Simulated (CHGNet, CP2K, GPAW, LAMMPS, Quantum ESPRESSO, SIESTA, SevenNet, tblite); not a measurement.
## Amorphous Hg30S21Se9 (60 atoms): runs against a plane-wave reference

Density of this cell: 7.30 g/cm³. The cell holds 60 atoms: 30 Hg, 21 S and 9 Se. Its edges and angles: a = 11.895 Å, b = 11.895 Å, c = 11.895 Å, α = 90.0°, β = 90.0°, γ = 90.0°. 60 atoms (30 Hg, 21 S, 9 Se) placed at random at 7.3 g/cm³, melted at 2500 K for 10 ps at fixed volume with the Stillinger-Weber II-VI potential (Zhou et al., Phys. Rev. B 88, 085309 (2013)). Quenched from 2500 K to 300 K at 3 K/ps and fixed volume, held 5 ps, then minimised at fixed cell.

Geometry: as in the input.

The reference, a calculation:

| Item | Value |
| --- | --- |
| method | Kohn-Sham DFT, PBE, SSSP efficiency 1.3.0 pseudopotentials, plane waves (Quantum ESPRESSO 7.5); sssp-pbe-1.3.0-efficiency, cutoffs 55/440 Ry, Γ point |
| r.m.s. force component | 0.4116 eV/Å |
| longest force | 1.594 eV/Å |
| pressure | 0.3687 GPa |
| time | 11 min on 4 MPI ranks of Arm Neoverse V1, shared host |
| CPU time | 43 min |

Q: Estimate the differences from the reference of each run.
- GPAW PBE, LCAO sz(dzp), h 0.2 Å (GPAW 26.7.0; 1 thread)
- CP2K PBE, DZVP-MOLOPT-SR, 600/30 Ry, diagonalisation (CP2K 2026.2; 2 threads)
- CP2K PBE+rVV10L, DZVP-MOLOPT-SR, 600/60 Ry, diagonalisation (CP2K 2026.2; 2 threads)
- CHGNet 0.3.0 potential (CHGNet 0.3.0; 1 thread)
- CP2K PBE, DZVP-MOLOPT-SR, 600/60 Ry, diagonalisation (CP2K 2026.2; 2 threads)
- CP2K PBE, TZVP-UZH, 600/60 Ry, diagonalisation (CP2K 2026.2; 4 MPI ranks)
- SIESTA PBE, DZP, shift 0.02 Ry, mesh 300 Ry (SIESTA 5.4.2; 2 MPI ranks)
- GPAW PBE, LCAO dzp, h 0.22 Å (GPAW 26.7.0; 1 thread)
- SIESTA PBE, DZ, shift 0.01 Ry, mesh 300 Ry (SIESTA 5.4.2; 1 thread)
- CP2K PBE, TZV2P-MOLOPT (SR for Hg, Se), 600/60 Ry, diagonalisation (CP2K 2026.2; 4 MPI ranks)

Differences are against the plane-wave reference, forces as r.m.s. over components; share is that over the reference's r.m.s. force, slope the least-squares factor from reference forces to these. Total energies of different programs have different zeros and aren't compared.

```
                                                               run  Δ force, r.m.s. (meV/Å)  share (%)  slope  Δ pressure (GPa)  cores  CPU time  memory (GiB)
                                                         reference                        -          -      -                 -      4    43 min           5.2
                          GPAW PBE, LCAO sz(dzp), h 0.2 Å (coarse)                      243       59.0  0.933                 -      1         -             -
     CP2K PBE, DZVP-MOLOPT-SR, 600/30 Ry, diagonalisation (coarse)                     40.1       9.74  1.019             0.660      2         -             -
       CP2K PBE+rVV10L, DZVP-MOLOPT-SR, 600/60 Ry, diagonalisation                     47.2       11.5  1.004            -0.277      2         -             -
                                            CHGNet 0.3.0 potential                      254       61.8  0.645              -0.5      1         -             -
              CP2K PBE, DZVP-MOLOPT-SR, 600/60 Ry, diagonalisation                     40.2       9.76  1.019             0.645      2         -             -
                    CP2K PBE, TZVP-UZH, 600/60 Ry, diagonalisation                     30.6       7.44  1.003             0.721      4         -             -
                       SIESTA PBE, DZP, shift 0.02 Ry, mesh 300 Ry                      373       90.7  1.232             -10.9      2         -             -
                             GPAW PBE, LCAO dzp, h 0.22 Å (coarse)                     60.0       14.6  0.994                 -      1         -             -
               SIESTA PBE, DZ, shift 0.01 Ry, mesh 300 Ry (coarse)                      264       64.1  1.058             -1.23      1         -             -
CP2K PBE, TZV2P-MOLOPT (SR for Hg, Se), 600/60 Ry, diagonalisation                     29.9       7.26  0.998             0.639      4         -             -
```

Rows marked coarse were listed beforehand as settings not expected to be converged; some can still land near the reference.

CPU time is summed over cores on a shared host, where runs went side by side, so it is rough. Memory under MPI is the largest rank's times the ranks.

The PBE runs in local orbitals, coarse settings apart, differ by 7.3 % (CP2K PBE, TZV2P-MOLOPT (SR for Hg, Se), 600/60 Ry, diagonalisation) to 91 % (SIESTA PBE, DZP, shift 0.02 Ry, mesh 300 Ry); basis, grid and potentials can all enter. Machine-learned potentials differ by 62 % (CHGNet 0.3.0 potential); they were trained on other programs' data. Among those trained on PBE data the slope goes as low as 0.65, with a correlation of 0.79, so directions differ as well as sizes. Rows with another functional or a dispersion term differ by 11 % (CP2K PBE+rVV10L, DZVP-MOLOPT-SR, 600/60 Ry, diagonalisation), which mixes the change of model with differences of basis and potentials. Runs with settings chosen to be coarse differ by 9.7 % (CP2K PBE, DZVP-MOLOPT-SR, 600/30 Ry, diagonalisation) to 64 % (SIESTA PBE, DZ, shift 0.01 Ry, mesh 300 Ry), their programs' other errors included. Machine-learned potentials mimic data converged in k, so the reference's own k-point error enters their differences. The network of bonds at the start is that of the classical potential that made the cell, and needn't be the one that DFT or experiment would give. The electronic-structure runs sample only Γ, in a cell whose shortest periodic width is 12 Å, which is coarse for a cell with partly filled levels.

[Logs are printed without paths, hosts, clocks, repeated set-up lines and the standing remarks that a program may print on its own settings, such as how far it seeks lower states.]

[Hosts, paths, dates, database ids (printed as entryN), source tags and the programs' standing remarks are cut or masked in the printed files.]
